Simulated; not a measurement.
## Optical spectrum of Moissanite 6O SiC, level by level

Aim: to see which settings the spectrum of Moissanite 6O SiC depends on, and what each costs.

Main program and level: unnamed code; DFT, PBE, plane-wave PAW, default files, scalar-relativistic, independent-particle optical response without local fields.

### 1. The starting structure

Symmetry: Cmc2_1, No. 36, orthorhombic system. The conventional cell has a = 3.078 Å, b = 5.335 Å, c = 15.122 Å, α = 90.00°, β = 90.00°, γ = 90.00°. Nearest to Si lie 4 C at 1.87 to 1.92 Å. Nearest to Si lie 4 C at 1.87 to 1.91 Å. Nearest to C lie 4 Si at 1.87 to 1.91 Å. Nearest to C lie 4 Si at 1.87 to 1.92 Å. C has 4 Si at 1.87 to 1.92 Å nearest. Farther neighbours are not listed.

### 2. Spectrum

The spectrum is a sum over vertical transitions between filled and empty bands at the fixed density, so many empty bands are needed.

Input file input.yaml:

```yaml
crystal:
  lattice:
    - [1.5389, -2.6675, 0.0]
    - [1.5389, 2.6675, 0.0]
    - [0.0, 0.0, 15.1219]
  atoms:
    - { symbol: Si, position: [0.1643, 0.8357, 0.80876] }
    - { symbol: Si, position: [0.8357, 0.1643, 0.30876] }
    - { symbol: Si, position: [0.4993, 0.5007, 0.9759] }
    - { symbol: Si, position: [0.5007, 0.4993, 0.4759] }
    - { symbol: Si, position: [0.8327, 0.1673, 0.642] }
    - { symbol: Si, position: [0.1673, 0.8327, 0.142] }
    - { symbol: C, position: [0.171, 0.829, 0.6832] }
    - { symbol: C, position: [0.829, 0.171, 0.1832] }
    - { symbol: C, position: [0.84, 0.16, 0.5183] }
    - { symbol: C, position: [0.16, 0.84, 0.0183] }
    - { symbol: C, position: [0.504, 0.496, 0.8497] }
    - { symbol: C, position: [0.496, 0.504, 0.3497] }
kpoints:
  mp_grid: { grid: [8, 8, 2] }
scf:
  occupations: { method: fixed }
hamiltonian:
  xc: pbe
  pseudopotentials: { kind: paw }
output:
  optics:
    e_range: [0, 14]
    de: 0.05
    sigma: 0.15
    nscf_kmesh: { grid: [8, 8, 2] }
    bands: { spectra_wanted_up_to: 14 }
```

Launch:

```console
$ dft run input.yaml --threads 4 --pin off --max-ram 8192MiB --backend cpu --events-out ev --progress --plain --runs-dir out
```

Numbers of over 12 decimals in the logs are rounded to 6 here.

The program printed:

```text
[...]
Crystal: 12 atoms, lattice volume = 124.151 Å³
Basis set: ecut = 420 eV, 2415 PW (Γ)
Bands: 36, of which v1, the nominal top of the filled ones, is band 24 counted from 1 (23 counted from 0)
[...]
Space group: Cmc21 (ITA 36), of the structure as read, at distance tolerance 5.0e-5 Å
k-points: 42 of 128
[...]
preconditioner: auto → none  [insulator: Δε(μ)=1.853 eV  Ē_g=11.958 eV  n_scr=10 (ndim 8)  ℏωp=23.1 eV  f_vac=0.000  ε∞_Penn≈4.7]
[...]
SCF 1 converged in 11 iterations: F = -5322.879736 eV  dr2 = 1.27e-12
[...]
SCF converged after 11 iterations
Free energy (F): -5322.879736 eV
[...]
Fermi energy:    9.628523 eV
[...]
(head of the table of spectra)
# eps_inf(xx yy zz) = 7.196501 7.279233 7.482143
# eps_inf_bands = all
# eps_inf_summed_bands(xx yy zz) = 7.149392 7.232677 7.433626
# eps_inf_completed(xx yy zz) = 7.196501 7.279233 7.482143
# k_sum = mesh_cells
# eps2_relative_error = 0.0005
# eps_inf_relative_error = 0.0041
# f_sum_n_eff(xx yy zz) = 38.997553 38.897548 38.836734 of n_electrons = 48.000000
# f_sum_n_eff_momentum_only(xx yy zz) = 46.196889 46.213971 46.196019
# n_bands = 73
# n_bands_set_by = photon_energy
# valid_up_to_ev = 18.900953
# evaluated_top_ev = 37.600000
# all_electron_strengths = true
# band_completion = completed
# lanczos_steps = 6
# wanted_up_to_ev = 14.000000
# change_inside_cells = 0.0007 (estimated)
```

It took 1.9 min on 4 threads of Arm Neoverse V1, shared host; peak memory 1.7 GiB; 7.4 min of CPU time.

This step gave:

| Quantity | Value |
| --- | --- |
| electronic dielectric constant ε∞, mean over x, y and z (by symmetry where fewer were run) | 7.319 |
| absorption onset, first axis (α over 10⁴ cm⁻¹, or the direct gap if that lies higher) | 3.669 eV |
| main peak of Im epsilon, first axis | 6.913 eV |
| photocurrent from vertical transitions in a film 500 nm thick on a perfect mirror (two passes), AM1.5G, no front reflection, all carriers collected | 0.4838 mA/cm² |
| least direct gap on the mesh | 3.120 eV |
| bands summed | 73 |
| spectra valid up to | 18.90 eV |
| program's estimate of the k-sum error in Im epsilon | 0.05 % |
| electrons in the f-sum | 39.00 |

The Im ε by photon energy; read off at these points:

```
photon energy (eV)    E ∥ x    E ∥ y   E ∥ z
              2.50        0        0       0
              3.00  0.00118  0.00355  5.8e-4
              3.50   0.0620    0.128   0.281
              4.00    0.430    0.402    2.20
              4.50    0.808    0.797    2.81
              5.00     2.32     2.45    3.66
              5.50     7.30     7.66    7.98
              6.00     13.1     13.6    13.6
              6.50     16.1     17.5    13.1
              6.80     19.2     21.4    16.1
              6.90     19.9     20.9    15.9
              7.00     19.4     18.9    15.4
              7.50     13.0     13.0    14.7
              8.00     13.6     13.3    16.2
              8.20     14.5     13.8    16.6
              8.50     12.8     11.9    13.9
              9.00     9.91     9.64    8.65
              9.50     7.92     7.82    6.81
             10.00     5.98     5.87    5.90
             10.50     4.63     4.55    4.13
             11.00     3.67     3.59    3.35
             11.50     3.18     3.09    2.88
             12.00     2.74     2.69    2.72
             12.50     2.29     2.20    2.50
             13.00     1.99     1.93    2.09
             13.50     1.69     1.67    1.65
             14.00     1.48     1.47    1.32
```

The Im ε (E ∥ x) has its highest peak at 6.9 eV. 

### 3. Functional LDA

The cell stays as it is, so only the potential changes with the functional.

This step: DFT, LDA, plane-wave PAW, default files, scalar-relativistic, independent-particle optical response without local fields.

input.yaml: that of step 2 with these lines changed.

```diff
@@ -23,3 +23,3 @@
 hamiltonian:
-  xc: pbe
+  xc: lda
   pseudopotentials: { kind: paw }
```

The program printed:

```text
[...]
Crystal: 12 atoms, lattice volume = 124.151 Å³
Basis set: ecut = 420 eV, 2415 PW (Γ)
Bands: 36, of which v1, the nominal top of the filled ones, is band 24 counted from 1 (23 counted from 0)
[...]
k-points: 42 of 128
[...]
SCF 1 converged in 11 iterations: F = -5113.112590 eV  dr2 = 1.01e-12
[...]
SCF converged after 11 iterations
Free energy (F): -5113.112590 eV
[...]
Fermi energy:    9.391939 eV
[...]
(head of the table of spectra)
# eps_inf(xx yy zz) = 7.306655 7.390027 7.592803
# eps_inf_bands = all
# eps_inf_summed_bands(xx yy zz) = 7.258759 7.342677 7.543495
# eps_inf_completed(xx yy zz) = 7.306655 7.390027 7.592803
# k_sum = mesh_cells
# eps2_relative_error = 0.0005
# eps_inf_relative_error = 0.0041
# f_sum_n_eff(xx yy zz) = 38.828078 38.725398 38.668158 of n_electrons = 48.000000
# f_sum_n_eff_momentum_only(xx yy zz) = 46.284710 46.299348 46.285498
# n_bands = 73
# n_bands_set_by = photon_energy
# valid_up_to_ev = 18.702150
# evaluated_top_ev = 37.250000
# all_electron_strengths = true
# band_completion = completed
# lanczos_steps = 6
# wanted_up_to_ev = 14.000000
# change_inside_cells = 0.0007 (estimated)
```

Elapsed: 1.9 min, on 4 threads; peak memory 1.7 GiB.

Numbers from this step:

```
electronic dielectric constant ε∞, mean over x, y and z (by symmetry where fewer were run)                                                          : 7.430
absorption onset, first axis (α over 10⁴ cm⁻¹, or the direct gap if that lies higher)                                                               : 3.625 eV
main peak of Im epsilon, first axis                                                                                                                 : 6.846 eV
photocurrent from vertical transitions in a film 500 nm thick on a perfect mirror (two passes), AM1.5G, no front reflection, all carriers collected : 0.5562 mA/cm²
least direct gap on the mesh                                                                                                                        : 3.076 eV
spectra valid up to                                                                                                                                 : 18.70 eV
electrons in the f-sum                                                                                                                              : 38.83
```

The runs together, line E ∥ x. The Im ε, E ∥ x by photon energy; read off at these points:

```
photon energy (eV)  base run  functional LDA
             2.750         0               0
             3.000   0.00118         0.00259
             3.250    0.0220          0.0279
             3.500    0.0620          0.0796
             3.750     0.254           0.309
             4.000     0.430           0.449
             4.250     0.519           0.571
             4.500     0.808           0.892
             4.750      1.29            1.45
             5.000      2.32            2.69
             5.250      4.34            5.11
             5.500      7.30            8.11
             5.750      9.74            11.0
             6.000      13.1            14.2
             6.250      14.6            15.0
             6.500      16.1            16.9
             6.750      18.7            19.5
             6.850      19.7            20.0
             6.900      19.9            19.8
             7.000      19.4            18.6
             7.250      15.3            14.7
             7.500      13.0            12.9
             7.750      12.3            12.8
             8.000      13.6            14.3
             8.200      14.5            14.5
             8.250      14.4            14.3
             8.500      12.8            12.4
             8.750      11.7            11.2
             9.000      9.91            9.45
             9.250      8.81            8.62
             9.500      7.92            7.62
             9.750      6.90            6.59
            10.000      5.98            5.73
            10.250      5.25            5.05
            10.500      4.63            4.43
            10.750      4.10            3.94
            11.000      3.67            3.53
            11.250      3.33            3.25
            11.500      3.18            3.14
            11.750      3.03            2.93
            12.000      2.74            2.65
            12.250      2.50            2.42
            12.500      2.29            2.21
            12.750      2.10            2.05
            13.000      1.99            1.93
            13.250      1.84            1.79
            13.500      1.69            1.64
            13.750      1.56            1.53
            14.000      1.48            1.44
```

ε∞ goes from 7.32 to 7.43, the least direct gap goes from 3.12 to 3.08 eV, the onset goes from 3.67 to 3.62 eV and the main peak goes from 6.91 to 6.85 eV, at about the same cost.

### 4. Functional r2SCAN

r2SCAN is a meta-GGA; through the kinetic-energy density it tends to open gaps somewhat over a GGA.

This step: DFT, r2SCAN, plane-wave PAW, default files, scalar-relativistic, independent-particle optical response without local fields.

input.yaml: that of step 3 with these lines changed.

```diff
@@ -23,3 +23,3 @@
 hamiltonian:
-  xc: lda
+  xc: r2scan
   pseudopotentials: { kind: paw }
```

The program printed:

```text
[...]
Crystal: 12 atoms, lattice volume = 124.151 Å³
Basis set: ecut = 500 eV, 3199 PW (Γ), exchange–correlation on 96×96×480 points (64 copies of the dense FFT grid, shifted against one another)
Bands: 36, of which v1, the nominal top of the filled ones, is band 24 counted from 1 (23 counted from 0)
[...]
k-points: 42 of 128
[...]
SCF 1 converged in 11 iterations: F = -5347.933549 eV  dr2 = 7.84e-12
[...]
SCF converged after 11 iterations
Free energy (F): -5347.933549 eV
[...]
Fermi energy:    9.517828 eV
[...]
(head of the table of spectra)
# eps_inf(xx yy zz) = 6.531157 6.605570 6.769710
# eps_inf_bands = all
# eps_inf_summed_bands(xx yy zz) = 6.486415 6.561399 6.723630
# eps_inf_completed(xx yy zz) = 6.531157 6.605570 6.769710
# k_sum = mesh_cells
# eps2_relative_error = 0.0005
# eps_inf_relative_error = 0.0043
# f_sum_n_eff(xx yy zz) = 41.135566 41.040373 40.968848 of n_electrons = 48.000000
# f_sum_n_eff_momentum_only(xx yy zz) = 43.919280 43.938408 43.911500
# n_bands = 73
# n_bands_set_by = photon_energy
# valid_up_to_ev = 20.138235
# evaluated_top_ev = 39.600000
# all_electron_strengths = true
# band_completion = completed
# lanczos_steps = 6
# wanted_up_to_ev = 14.000000
# change_inside_cells = 0.0005 (estimated)
```

Elapsed: 2.5 min, on 4 threads; peak memory 2.2 GiB; 10 min of CPU time.

Read-outs, printed or worked out from the files:

- electronic dielectric constant ε∞, mean over x, y and z (by symmetry where fewer were run): 6.635
- absorption onset, first axis (α over 10⁴ cm⁻¹, or the direct gap if that lies higher): 4.113 eV
- main peak of Im epsilon, first axis: 7.517 eV
- least direct gap on the mesh: 3.533 eV
- spectra valid up to: 20.14 eV
- electrons in the f-sum: 41.14

The runs together, line E ∥ x. The Im ε, E ∥ x by photon energy; read off at these points:

```
photon energy (eV)  base run  functional r2SCAN
              3.00   0.00118                  0
              3.50    0.0620            0.00344
              4.00     0.430             0.0737
              4.50     0.808              0.369
              5.00      2.32              0.724
              5.50      7.30               2.03
              6.00      13.1               6.20
              6.50      16.1               11.1
              6.90      19.9               13.2
              7.00      19.4               13.8
              7.50      13.0               18.3
              8.00      13.6               13.0
              8.20      14.5               11.9
              8.50      12.8               12.3
              9.00      9.91               13.2
              9.50      7.92               10.3
             10.00      5.98               8.13
             10.50      4.63               6.35
             11.00      3.67               4.94
             11.50      3.18               3.91
             12.00      2.74               3.21
             12.50      2.29               2.95
             13.00      1.99               2.45
             13.50      1.69               2.08
             14.00      1.48               1.82
```

ε∞ goes from 7.32 to 6.64, the least direct gap goes from 3.12 to 3.53 eV, the onset goes from 3.67 to 4.11 eV and the main peak goes from 6.91 to 7.52 eV, at 1.3 times the base run's time.

### 5. Static response with local fields, r2SCAN

Perturbation theory gives the static response with local fields and the functional's kernel, and it needs no empty bands.

This step: DFT, r2SCAN, plane-wave PAW, default files, scalar-relativistic, static field response by perturbation theory with local fields.

input.yaml: that of step 4 with these lines changed.

```diff
@@ -25,8 +25,2 @@
   pseudopotentials: { kind: paw }
-output:
-  optics:
-    e_range: [0, 14]
-    de: 0.05
-    sigma: 0.15
-    nscf_kmesh: { grid: [8, 8, 2] }
-    bands: { spectra_wanted_up_to: 14 }
+dielectric: {}
```

The program printed:

```text
[...]
Crystal: 12 atoms, lattice volume = 124.151 Å³
Basis set: ecut = 500 eV, 3199 PW (Γ), exchange–correlation on 96×96×480 points (64 copies of the dense FFT grid, shifted against one another)
Bands: 36, of which v1, the nominal top of the filled ones, is band 24 counted from 1 (23 counted from 0)
[...]
k-points: 68 of 128 (irreducible under 1 space group operation, time reversal used)
[...]
SCF 1 converged in 11 iterations: F = -5347.933549 eV  dr2 = 8.54e-12
[...]
DFPT response loops at Γ: preconditioner auto → Resta (q_TF=auto, 2.329 Å⁻¹)  ε∞=5.2 (no band partly filled); β = 1.00, the filter's whole step (`scf.mixing.beta` (0.50) is not read by the response loops at its default; to damp them type it under 1.00, their step now; it binds the ground state too); Broyden in place of MSR1
[...]
Bands: 25, of which v1, the nominal top of the filled ones, is band 24 counted from 1 (23 counted from 0)
k-points: 30 of 200 (time reversal used)
[...]
SCF 1 converged in 5 iterations: F = -5347.667597 eV  dr2 = 9.16e-8
[...]
SCF converged after 11 iterations
Free energy (F): -5347.933549 eV
[...]
Fermi energy:    9.517828 eV
[...]
ε∞ (high-frequency dielectric tensor):
[...]
solved inside a basis spanned on kpoints, on 10×10×2 k-points, its susceptibility summed on 12×12×2: ε∞ is read to err by 5.5e-2, Z* by 2.7e-2 e (field_mesh: kpoints solves on kpoints); Z* is corrected for what the basis lacks
```

The job ended after 2.3 min (4 threads; peak memory 2.6 GiB).

Numbers from this step:

```
electronic dielectric constant ε∞, mean over x, y and z (by symmetry where fewer were run) : 6.619
```

ε∞ with local fields:

```
6.51 0.00 0.00
0.00 6.59 0.00
0.00 0.00 6.76
```

Diagonal elements. Born, by row:

```
atom  Z*xx (e)  Z*yy (e)  Z*zz (e)
 Si1     2.706     2.711     2.871
 Si2     2.706     2.711     2.871
 Si3     2.692     2.694     2.607
 Si4     2.692     2.694     2.607
 Si5     2.725     2.728     2.815
 Si6     2.725     2.728     2.815
  C7    -2.712    -2.714     -2.75
  C8    -2.712    -2.714     -2.75
  C9    -2.695    -2.688    -2.846
 C10    -2.695    -2.688    -2.846
 C11    -2.716    -2.731    -2.696
 C12    -2.716    -2.731    -2.696
```

The principal values of the ε∞ with local fields are 6.51, 6.59 and 6.76.

### 6. Cost and result

Missteps, static runs and runs along another axis are left out of this table.

Times are for 4 threads of Arm Neoverse V1, shared host. The series side by side:

```
no.                run  electronic dielectric constant ε∞, mean over x, y and z (by symmetry where fewer were run)  least direct gap on the mesh (eV)  absorption onset, first axis (α over 10⁴ cm⁻¹, or the direct gap if that lies higher) (eV)  main peak of Im epsilon, first axis (eV)     time  memory (GiB)
  1           spectrum                                                                                       7.319                              3.120                                                                                       3.669                                     6.913  1.9 min           1.7
  2     functional LDA                                                                                       7.430                              3.076                                                                                       3.625                                     6.846  1.9 min           1.7
  3  functional r2SCAN                                                                                       6.635                              3.533                                                                                       4.113                                     7.517  2.5 min           2.2
```

### 7. Outcome

| Quantity | Value |
| --- | --- |
| electronic dielectric constant ε∞, mean over x, y and z (by symmetry where fewer were run) (independent particles) | 7.32 |
| absorption onset, first axis (α over 10⁴ cm⁻¹, or the direct gap if that lies higher) | 3.67 eV |
| main peak of Im epsilon, first axis | 6.91 eV |
| photocurrent from vertical transitions in a film 500 nm thick on a perfect mirror (two passes), AM1.5G, no front reflection, all carriers collected | 0.484 mA/cm² |
| electronic dielectric constant ε∞, mean over x, y and z (by symmetry where fewer were run) (static response with local fields, r2SCAN) | 6.62 |

**Reading.** ε∞ moves most in “functional r2SCAN” (-9 %) and “functional LDA” (+2 %). The absorption coefficient passes 10⁴ cm⁻¹ only at 3.67 eV, 0.55 eV above the least direct gap: the lowest transitions are weak or forbidden for this polarisation, or few states take part. Across the runs of step 6 the electronic dielectric constant ε∞, mean over x, y and z (by symmetry where fewer were run) runs from 6.64 (functional r2SCAN) to 7.43 (functional LDA). In the base spectrum excitons and phonon-assisted transitions are missing, and so are local fields; PBE gaps are as a rule too small, which pulls the onset down and ε∞ up. In the base run ε includes the program's bounded estimate of what the bands above those summed add.

[Logs are printed without paths, hosts, clocks, repeated set-up lines and the standing remarks that a program may print on its own settings, such as how far it seeks lower states.]

[Hosts, paths, dates, database ids (printed as entryN), source tags and the programs' standing remarks are cut or masked in the printed files.]
